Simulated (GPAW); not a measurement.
## Cost against accuracy in the optics of ZnO (zincite)

How far do the settings move the optical read-outs of ZnO (zincite)?

Calculated with GPAW 26.7.0; DFT, PBE, plane-wave PAW (GPAW data sets), scalar-relativistic, RPA, optical limit.

## Step 1: Starting point

Symmetry: P6_3mc, No. 186, hexagonal system. Conventional cell: a = 3.249 Å, b = 3.249 Å, c = 5.206 Å, α = 90.00°, β = 90.00°, γ = 120.00°. Zn has 4 O at 1.97 to 1.98 Å nearest. Nearest to O lie 4 Zn at 1.97 to 1.98 Å. Farther neighbours and most contacts between anions are not listed.

Structure file:

```
Zn O
1.0
     3.24931    0.00000    0.00000
    -1.62465    2.81398    0.00000
     0.00000    0.00000    5.20571
Zn O
2 2
Direct
  0.66667 0.33333 0.00000
  0.33333 0.66667 0.50000
  0.33333 0.66667 0.87901
  0.66667 0.33333 0.37901
```

## Step 2: Dielectric function, RPA

Transitions between filled and empty bands, summed over the zone, give the optical response, so mesh, band count and broadening shape it.

The induced potential is part of this response.

df.py

```python
from gpaw.response.df import DielectricFunction

df = DielectricFunction('full.gpw', frequencies={'type': 'nonlinear', 'domega0': 0.03, 'omega2': 8},
                        ecut=50,
                        eta=0.15,
                        nbands=42,
                        txt='df.txt')
for direction in ['x', 'z']:
    df.get_dielectric_function(xc='RPA', direction=direction, filename=f'df_{direction}.csv')
```

Launch:

```console
$ OMP_NUM_THREADS=1 python df.py
```

Numbers of over 12 decimals in the logs are rounded to 6 here.

What it wrote:

```text
Using integrator: PointIntegrator
NonLinearFrequencyDescriptor(from 0.000 to 53.918 eV, 475 points)
Nonperiodic BCs:  [False False False]
Using integrator: PointIntegrator
NonLinearFrequencyDescriptor(from 0.000 to 53.918 eV, 475 points)
Nonperiodic BCs:  [False False False]

Calculating chi0 body with:
    Ground state adapter containing:
    Number of spins: 1
    Number of kpoints: 864
    Number of irreducible kpoints: 100
    Number of completely occupied states: 18
    Number of partially occupied states: 18

    Linear response parametrization:
    q_c: [0.0, 0.0, 0.0]
[...]
Calculating chi0 optical extensions with:
    Ground state adapter containing:
    Number of spins: 1
    Number of kpoints: 864
    Number of irreducible kpoints: 100
    Number of completely occupied states: 18
    Number of partially occupied states: 18

    Linear response parametrization:
    Number of frequency points: 475
    Planewave cutoff: 50.0
    Number of bands: 42
    Number of planewaves: 37
    Broadening (eta): 0.15
Integrating chi0 head and wings.

Symmetries of q_c:
    Direct symmetries (Uq -> q): 6
    Indirect symmetries (TUq -> q): 6
In total 12 allowed symmetries.

100 groups of equivalent kpoints. 88.425926% reduction.

Integral kind: spectral function wings
```

It took 16 s on 1 thread of Intel Xeon Platinum 8488C (Sapphire Rapids), shared host; peak memory 0.26 GiB.

Numbers from this step:

* electronic dielectric constant ε∞, mean over x, y and z (by symmetry where fewer were run): 5.508
* main peak of Im epsilon, first axis: 10.58 eV

The Im ε has structure finer than the step of the table below, so its rows give means over 0.5 eV, whole bins alone (the curve runs from 0 to 14.0 eV). Peaks (eV: height): E ∥ x 0.78: 1.97, 1.42: 2.23, 1.91: 2.38, 3.55: 2.06, 4.70: 1.96, 6.99: 2.94, 10.59: 3.99; E ∥ z 1.45: 2.81, 4.65: 2.41, 6.07: 2.84, 6.99: 3.96, 8.33: 2.54, 10.81: 3.37, 12.02: 3.99.

Values under the direct gap are tails of Lorentzian lines. The Im ε by photon energy; means over each step:

```csv
photon energy (eV),E ∥ x,E ∥ z
0.5,0.714,0.467
1.0,1.17,1.27
1.5,1.73,1.94
2.0,1.83,1.68
2.5,1.63,1.97
3.0,1.54,1.49
3.5,1.72,1.98
4.0,1.38,1.38
4.5,1.75,1.99
5.0,1.63,1.68
5.5,1.86,1.72
6.0,2.38,2.58
6.5,2.51,2.35
7.0,2.67,3.42
7.5,2.25,2.26
8.0,2.01,2.18
8.5,2.01,2.39
9.0,2.12,2.37
9.5,2.71,2.33
10.0,3.51,2.08
10.5,3.87,2.81
11.0,3.50,3.06
11.5,2.99,2.87
12.0,3.17,3.73
12.5,2.96,3.67
13.0,2.90,3.61
13.5,2.90,3.53
```

## Step 3: Scissors of 0.4 eV

The gap is opened by hand; the transitions move up and the static response falls.

df.py, as its differences from that of step 2:

```diff
@@ -6,2 +6,3 @@
                         nbands=42,
+                        eshift=0.4,
                         txt='df.txt')
```

Launch:

```console
$ OMP_NUM_THREADS=1 python df.py
```

What it wrote:

```text
Using integrator: PointIntegrator
NonLinearFrequencyDescriptor(from 0.000 to 53.918 eV, 475 points)
Nonperiodic BCs:  [False False False]
Using integrator: PointIntegrator
NonLinearFrequencyDescriptor(from 0.000 to 53.918 eV, 475 points)
Nonperiodic BCs:  [False False False]

Calculating chi0 body with:
    Ground state adapter containing:
    Number of spins: 1
    Number of kpoints: 864
    Number of irreducible kpoints: 100
    Number of completely occupied states: 18
    Number of partially occupied states: 18

    Linear response parametrization:
    q_c: [0.0, 0.0, 0.0]
[...]
Calculating chi0 optical extensions with:
    Ground state adapter containing:
    Number of spins: 1
    Number of kpoints: 864
    Number of irreducible kpoints: 100
    Number of completely occupied states: 18
    Number of partially occupied states: 18

    Linear response parametrization:
    Number of frequency points: 475
    Planewave cutoff: 50.0
    Number of bands: 42
    Number of planewaves: 37
    Broadening (eta): 0.15
Integrating chi0 head and wings.

Symmetries of q_c:
    Direct symmetries (Uq -> q): 6
    Indirect symmetries (TUq -> q): 6
In total 12 allowed symmetries.

100 groups of equivalent kpoints. 88.425926% reduction.

Integral kind: spectral function wings
```

Wall time 15 s (1 thread); peak memory 0.26 GiB.

Read-outs, printed or worked out from the files:

| Item | Value |
| --- | --- |
| electronic dielectric constant ε∞, mean over x, y and z (by symmetry where fewer were run) | 4.958 |
| main peak of Im epsilon, first axis | 10.97 eV |

The Im ε, E ∥ x has structure finer than the step of the table below, so its rows give means over 0.25 eV, whole bins alone (the curve runs from 0 to 14.0 eV). Peaks (eV: height): base run 0.780: 1.97, 1.417: 2.23, 1.912: 2.38, 3.552: 2.06, 4.700: 1.96, 6.985: 2.94, 10.591: 3.99; scissors of 0.4 eV 1.178: 2.00, 1.840: 2.24, 2.281: 2.38, 3.980: 2.07, 5.077: 1.97, 7.381: 2.94, 10.955: 3.99.

The runs together, line E ∥ x. Table of Im ε, E ∥ x by photon energy; means over each step:

```csv
photon energy (eV),base run,scissors of 0.4 eV
0.25,0.147,0.0472
0.50,0.561,0.118
0.75,1.67,0.289
1.00,0.958,1.04
1.25,1.32,1.57
1.50,1.91,0.887
1.75,1.73,1.83
2.00,1.96,1.62
2.25,1.33,2.09
2.50,1.74,1.61
2.75,1.77,1.41
3.00,1.56,1.83
3.25,1.31,1.76
3.50,1.86,1.37
3.75,1.66,1.48
4.00,1.29,1.93
4.25,1.49,1.46
4.50,1.74,1.31
4.75,1.89,1.60
5.00,1.55,1.86
5.25,1.67,1.77
5.50,1.82,1.51
5.75,2.14,1.79
6.00,2.41,1.89
6.25,2.45,2.28
6.50,2.52,2.45
6.75,2.53,2.45
7.00,2.83,2.56
7.25,2.37,2.64
7.50,2.28,2.73
7.75,2.08,2.24
8.00,2.02,2.29
8.25,2.00,1.96
8.50,2.01,2.07
8.75,2.03,1.96
9.00,2.08,2.05
9.25,2.37,2.02
9.50,2.73,2.18
9.75,3.08,2.49
10.00,3.55,2.88
10.25,3.77,3.26
10.50,3.91,3.69
10.75,3.82,3.81
11.00,3.51,3.94
11.25,3.16,3.70
11.50,2.95,3.38
11.75,3.08,3.06
12.00,3.24,2.94
12.25,2.96,3.20
12.50,2.94,3.15
12.75,3.04,2.88
13.00,2.90,3.03
13.25,2.79,2.98
13.50,2.88,2.86
13.75,3.04,2.79
```

ε∞ goes from 5.51 to 4.96 and the main peak goes from 10.6 to 11.0 eV, at about the same cost.

## Step 4: Scissors of 0.8 eV

A scissors shift moves all empty bands up rigidly, as a cheap stand-in for the quasiparticle correction.

df.py, as its differences from that of step 3:

```diff
@@ -6,3 +6,3 @@
                         nbands=42,
-                        eshift=0.4,
+                        eshift=0.8,
                         txt='df.txt')
```

Launch:

```console
$ OMP_NUM_THREADS=1 python df.py
```

What it wrote:

```text
Using integrator: PointIntegrator
NonLinearFrequencyDescriptor(from 0.000 to 53.918 eV, 475 points)
Nonperiodic BCs:  [False False False]
Using integrator: PointIntegrator
NonLinearFrequencyDescriptor(from 0.000 to 53.918 eV, 475 points)
Nonperiodic BCs:  [False False False]

Calculating chi0 body with:
    Ground state adapter containing:
    Number of spins: 1
    Number of kpoints: 864
    Number of irreducible kpoints: 100
    Number of completely occupied states: 18
    Number of partially occupied states: 18

    Linear response parametrization:
    q_c: [0.0, 0.0, 0.0]
[...]
Calculating chi0 optical extensions with:
    Ground state adapter containing:
    Number of spins: 1
    Number of kpoints: 864
    Number of irreducible kpoints: 100
    Number of completely occupied states: 18
    Number of partially occupied states: 18

    Linear response parametrization:
    Number of frequency points: 475
    Planewave cutoff: 50.0
    Number of bands: 42
    Number of planewaves: 37
    Broadening (eta): 0.15
Integrating chi0 head and wings.

Symmetries of q_c:
    Direct symmetries (Uq -> q): 6
    Indirect symmetries (TUq -> q): 6
In total 12 allowed symmetries.

100 groups of equivalent kpoints. 88.425926% reduction.

Integral kind: spectral function wings
```

The job ended after 15 s (1 thread; peak memory 0.26 GiB).

Read-outs, printed or worked out from the files:

| Quantity | Value |
| --- | --- |
| electronic dielectric constant ε∞, mean over x, y and z (by symmetry where fewer were run) | 4.588 |
| main peak of Im epsilon, first axis | 11.38 eV |

The Im ε, E ∥ x has structure finer than the step of the table below, so its rows give means over 0.25 eV, whole bins alone (the curve runs from 0 to 14.0 eV). Peaks (eV: height): base run 0.780: 1.97, 1.417: 2.23, 1.912: 2.38, 3.552: 2.06, 4.700: 1.96, 6.985: 2.94, 10.591: 3.99; scissors of 0.8 eV 1.556: 2.00, 2.243: 2.23, 2.701: 2.39, 4.380: 2.07, 5.466: 1.96, 7.788: 2.94, 11.403: 3.99.

The runs together, line E ∥ x. Im ε, E ∥ x against photon energy; means over each step:

```csv
photon energy (eV),base run,scissors of 0.8 eV
0.25,0.147,0.0231
0.50,0.561,0.0513
0.75,1.67,0.0945
1.00,0.958,0.183
1.25,1.32,0.471
1.50,1.91,1.57
1.75,1.73,1.15
2.00,1.96,1.12
2.25,1.33,2.01
2.50,1.74,1.60
2.75,1.77,2.11
3.00,1.56,1.39
3.25,1.31,1.64
3.50,1.86,1.80
3.75,1.66,1.66
4.00,1.29,1.29
4.25,1.49,1.74
4.50,1.74,1.78
4.75,1.89,1.33
5.00,1.55,1.43
5.25,1.67,1.69
5.50,1.82,1.91
5.75,2.14,1.62
6.00,2.41,1.60
6.25,2.45,1.82
6.50,2.52,2.05
6.75,2.53,2.38
7.00,2.83,2.45
7.25,2.37,2.49
7.50,2.28,2.54
7.75,2.08,2.80
8.00,2.02,2.49
8.25,2.00,2.26
8.50,2.01,2.17
8.75,2.03,1.98
9.00,2.08,2.03
9.25,2.37,1.98
9.50,2.73,2.05
9.75,3.08,2.04
10.00,3.55,2.32
10.25,3.77,2.65
10.50,3.91,3.01
10.75,3.82,3.46
11.00,3.51,3.76
11.25,3.16,3.88
11.50,2.95,3.88
11.75,3.08,3.58
12.00,3.24,3.23
12.25,2.96,2.99
12.50,2.94,3.02
12.75,3.04,3.25
13.00,2.90,3.03
13.25,2.79,2.90
13.50,2.88,3.06
13.75,3.04,2.93
```

ε∞ goes from 5.51 to 4.59 and the main peak goes from 10.6 to 11.4 eV, at about the same cost.

## Step 5: Scissors of 1.2 eV

df.py, as its differences from that of step 4:

```diff
@@ -6,3 +6,3 @@
                         nbands=42,
-                        eshift=0.8,
+                        eshift=1.2,
                         txt='df.txt')
```

Launch:

```console
$ OMP_NUM_THREADS=1 python df.py
```

What it wrote:

```text
Using integrator: PointIntegrator
NonLinearFrequencyDescriptor(from 0.000 to 53.918 eV, 475 points)
Nonperiodic BCs:  [False False False]
Using integrator: PointIntegrator
NonLinearFrequencyDescriptor(from 0.000 to 53.918 eV, 475 points)
Nonperiodic BCs:  [False False False]

Calculating chi0 body with:
    Ground state adapter containing:
    Number of spins: 1
    Number of kpoints: 864
    Number of irreducible kpoints: 100
    Number of completely occupied states: 18
    Number of partially occupied states: 18

    Linear response parametrization:
    q_c: [0.0, 0.0, 0.0]
[...]
Calculating chi0 optical extensions with:
    Ground state adapter containing:
    Number of spins: 1
    Number of kpoints: 864
    Number of irreducible kpoints: 100
    Number of completely occupied states: 18
    Number of partially occupied states: 18

    Linear response parametrization:
    Number of frequency points: 475
    Planewave cutoff: 50.0
    Number of bands: 42
    Number of planewaves: 37
    Broadening (eta): 0.15
Integrating chi0 head and wings.

Symmetries of q_c:
    Direct symmetries (Uq -> q): 6
    Indirect symmetries (TUq -> q): 6
In total 12 allowed symmetries.

100 groups of equivalent kpoints. 88.425926% reduction.

Integral kind: spectral function wings
```

It took 15 s on 1 thread; peak memory 0.26 GiB.

This step gave:

```
electronic dielectric constant ε∞, mean over x, y and z (by symmetry where fewer were run) : 4.313
main peak of Im epsilon, first axis                                                        : 11.78 eV
```

The Im ε, E ∥ x has structure finer than the step of the table below, so its rows give means over 0.5 eV, whole bins alone (the curve runs from 0 to 14.0 eV). Peaks (eV: height): base run 0.78: 1.97, 1.42: 2.23, 1.91: 2.38, 3.55: 2.06, 4.70: 1.96, 6.99: 2.94, 10.59: 3.99; scissors of 1.2 eV 1.99: 2.00, 2.62: 2.25, 3.10: 2.39, 4.79: 2.06, 5.87: 1.97, 8.21: 2.93, 11.79: 3.99.

The runs together, line E ∥ x. Im ε, E ∥ x against photon energy; means over each step:

```csv
photon energy (eV),base run,scissors of 1.2 eV
0.5,0.714,0.0296
1.0,1.17,0.0810
1.5,1.73,0.304
2.0,1.83,1.36
2.5,1.63,1.53
3.0,1.54,1.86
3.5,1.72,1.51
4.0,1.38,1.76
4.5,1.75,1.49
5.0,1.63,1.59
5.5,1.86,1.53
6.0,2.38,1.78
6.5,2.51,1.69
7.0,2.67,2.18
7.5,2.25,2.47
8.0,2.01,2.65
8.5,2.01,2.40
9.0,2.12,2.09
9.5,2.71,2.01
10.0,3.51,2.05
10.5,3.87,2.45
11.0,3.50,3.19
11.5,2.99,3.81
12.0,3.17,3.76
12.5,2.96,3.14
13.0,2.90,3.13
13.5,2.90,2.97
```

ε∞ goes from 5.51 to 4.31 and the main peak goes from 10.6 to 11.8 eV, at about the same cost.

## Step 6: Scissors of 1.6 eV

df.py, as its differences from that of step 5:

```diff
@@ -6,3 +6,3 @@
                         nbands=42,
-                        eshift=1.2,
+                        eshift=1.6,
                         txt='df.txt')
```

Launch:

```console
$ OMP_NUM_THREADS=1 python df.py
```

What it wrote:

```text
Using integrator: PointIntegrator
NonLinearFrequencyDescriptor(from 0.000 to 53.918 eV, 475 points)
Nonperiodic BCs:  [False False False]
Using integrator: PointIntegrator
NonLinearFrequencyDescriptor(from 0.000 to 53.918 eV, 475 points)
Nonperiodic BCs:  [False False False]

Calculating chi0 body with:
    Ground state adapter containing:
    Number of spins: 1
    Number of kpoints: 864
    Number of irreducible kpoints: 100
    Number of completely occupied states: 18
    Number of partially occupied states: 18

    Linear response parametrization:
    q_c: [0.0, 0.0, 0.0]
[...]
Calculating chi0 optical extensions with:
    Ground state adapter containing:
    Number of spins: 1
    Number of kpoints: 864
    Number of irreducible kpoints: 100
    Number of completely occupied states: 18
    Number of partially occupied states: 18

    Linear response parametrization:
    Number of frequency points: 475
    Planewave cutoff: 50.0
    Number of bands: 42
    Number of planewaves: 37
    Broadening (eta): 0.15
Integrating chi0 head and wings.

Symmetries of q_c:
    Direct symmetries (Uq -> q): 6
    Indirect symmetries (TUq -> q): 6
In total 12 allowed symmetries.

100 groups of equivalent kpoints. 88.425926% reduction.

Integral kind: spectral function wings
```

The job ended after 15 s (1 thread; peak memory 0.26 GiB).

Read-outs, printed or worked out from the files:

| Quantity | Value |
| --- | --- |
| electronic dielectric constant ε∞, mean over x, y and z (by symmetry where fewer were run) | 4.093 |
| main peak of Im epsilon, first axis | 12.18 eV |

The Im ε, E ∥ x has structure finer than the step of the table below, so its rows give means over 0.5 eV, whole bins alone (the curve runs from 0 to 14.0 eV). Peaks (eV: height): base run 0.78: 1.97, 1.42: 2.23, 1.91: 2.38, 3.55: 2.06, 4.70: 1.96, 6.99: 2.94, 10.59: 3.99; scissors of 1.6 eV 2.36: 2.00, 3.02: 2.24, 3.51: 2.39, 5.17: 2.07, 6.28: 1.97, 8.58: 2.94, 12.18: 4.00.

The runs together, line E ∥ x. The Im ε, E ∥ x by photon energy; means over each step:

```csv
photon energy (eV),base run,scissors of 1.6 eV
0.5,0.714,0.0191
1.0,1.17,0.0461
1.5,1.73,0.106
2.0,1.83,0.478
2.5,1.63,1.33
3.0,1.54,1.67
3.5,1.72,1.87
4.0,1.38,1.57
4.5,1.75,1.65
5.0,1.63,1.63
5.5,1.86,1.45
6.0,2.38,1.65
6.5,2.51,1.70
7.0,2.67,1.77
7.5,2.25,2.31
8.0,2.01,2.49
8.5,2.01,2.69
9.0,2.12,2.31
9.5,2.71,2.05
10.0,3.51,2.01
10.5,3.87,2.07
11.0,3.50,2.59
11.5,2.99,3.36
12.0,3.17,3.86
12.5,2.96,3.64
13.0,2.90,3.04
13.5,2.90,3.17
```

ε∞ goes from 5.51 to 4.09 and the main peak goes from 10.6 to 12.2 eV, at about the same cost.

## Step 7: Scissors of 2 eV

df.py, as its differences from that of step 6:

```diff
@@ -6,3 +6,3 @@
                         nbands=42,
-                        eshift=1.6,
+                        eshift=2.0,
                         txt='df.txt')
```

Launch:

```console
$ OMP_NUM_THREADS=1 python df.py
```

What it wrote:

```text
Using integrator: PointIntegrator
NonLinearFrequencyDescriptor(from 0.000 to 53.918 eV, 475 points)
Nonperiodic BCs:  [False False False]
Using integrator: PointIntegrator
NonLinearFrequencyDescriptor(from 0.000 to 53.918 eV, 475 points)
Nonperiodic BCs:  [False False False]

Calculating chi0 body with:
    Ground state adapter containing:
    Number of spins: 1
    Number of kpoints: 864
    Number of irreducible kpoints: 100
    Number of completely occupied states: 18
    Number of partially occupied states: 18

    Linear response parametrization:
    q_c: [0.0, 0.0, 0.0]
[...]
Calculating chi0 optical extensions with:
    Ground state adapter containing:
    Number of spins: 1
    Number of kpoints: 864
    Number of irreducible kpoints: 100
    Number of completely occupied states: 18
    Number of partially occupied states: 18

    Linear response parametrization:
    Number of frequency points: 475
    Planewave cutoff: 50.0
    Number of bands: 42
    Number of planewaves: 37
    Broadening (eta): 0.15
Integrating chi0 head and wings.

Symmetries of q_c:
    Direct symmetries (Uq -> q): 6
    Indirect symmetries (TUq -> q): 6
In total 12 allowed symmetries.

100 groups of equivalent kpoints. 88.425926% reduction.

Integral kind: spectral function wings
```

Wall time 15 s (1 thread); peak memory 0.26 GiB.

Numbers from this step:

| Item | Value |
| --- | --- |
| electronic dielectric constant ε∞, mean over x, y and z (by symmetry where fewer were run) | 3.913 |
| main peak of Im epsilon, first axis | 12.58 eV |

The Im ε, E ∥ x has structure finer than the step of the table below, so its rows give means over 0.5 eV, whole bins alone (the curve runs from 0 to 14.0 eV). Peaks (eV: height): base run 0.78: 1.97, 1.42: 2.23, 1.91: 2.38, 3.55: 2.06, 4.70: 1.96, 6.99: 2.94, 10.59: 3.99; scissors of 2 eV 2.78: 2.01, 3.43: 2.25, 3.89: 2.39, 5.56: 2.07, 6.66: 1.96, 9.02: 2.92, 12.59: 3.99.

The runs together, line E ∥ x. Table of Im ε, E ∥ x by photon energy; means over each step:

```csv
photon energy (eV),base run,scissors of 2 eV
0.5,0.714,0.0134
1.0,1.17,0.0305
1.5,1.73,0.0590
2.0,1.83,0.134
2.5,1.63,0.778
3.0,1.54,1.21
3.5,1.72,1.76
4.0,1.38,1.84
4.5,1.75,1.65
5.0,1.63,1.55
5.5,1.86,1.73
6.0,2.38,1.39
6.5,2.51,1.75
7.0,2.67,1.63
7.5,2.25,1.86
8.0,2.01,2.38
8.5,2.01,2.51
9.0,2.12,2.68
9.5,2.71,2.26
10.0,3.51,2.02
10.5,3.87,2.01
11.0,3.50,2.12
11.5,2.99,2.73
12.0,3.17,3.51
12.5,2.96,3.89
13.0,2.90,3.51
13.5,2.90,3.01
```

ε∞ goes from 5.51 to 3.91 and the main peak goes from 10.6 to 12.6 eV, at about the same cost.

## Step 8: Runs side by side

Times are for 1 thread of Intel Xeon Platinum 8488C (Sapphire Rapids), shared host. The runs compared:

```csv
no.,run,"electronic dielectric constant ε∞, mean over x, y and z (by symmetry where fewer were run)","main peak of Im epsilon, first axis (eV)",time,memory (GiB)
1,"dielectric function, RPA",5.508,10.58,16 s,0.26
2,scissors of 0.4 eV,4.958,10.97,15 s,0.26
3,scissors of 0.8 eV,4.588,11.38,15 s,0.26
4,scissors of 1.2 eV,4.313,11.78,15 s,0.26
5,scissors of 1.6 eV,4.093,12.18,15 s,0.26
6,scissors of 2 eV,3.913,12.58,15 s,0.26
```

## Step 9: Results

| Quantity | Value |
| --- | --- |
| electronic dielectric constant ε∞, mean over x, y and z (by symmetry where fewer were run) (RPA) | 5.51 |
| main peak of Im epsilon, first axis | 10.6 eV |

In words: ε∞ moves most in “scissors of 2 eV” (-29 %), “scissors of 1.6 eV” (-26 %) and “scissors of 1.2 eV” (-22 %). Local fields change the static value along x from 5.63 to 5.51 (-2 %). Across the runs of step 8 the electronic dielectric constant ε∞, mean over x, y and z (by symmetry where fewer were run) runs from 3.91 (scissors of 2 eV) to 5.51 (dielectric function, RPA). Excitons and phonon-assisted transitions are missing; PBE gaps are as a rule too small, which pulls the onset down and ε∞ up. The sum runs over mesh points, so small or evenly spaced maxima can still be ripples of the mesh. In this version of GPAW the matrix elements of the optical limit are incomplete, which can lower ε − 1 by up to a tenth where first-row anions or d states rule, and shift it by more in d metals.

[Machine, clock and banner lines and Python warnings are left out of the logs.]

[Logs are printed without paths, hosts, clocks, repeated set-up lines and the standing remarks that a program may print on its own settings, such as how far it seeks lower states.]

[Hosts, paths, dates, database ids (printed as entryN), source tags and the programs' standing remarks are cut or masked in the printed files.]
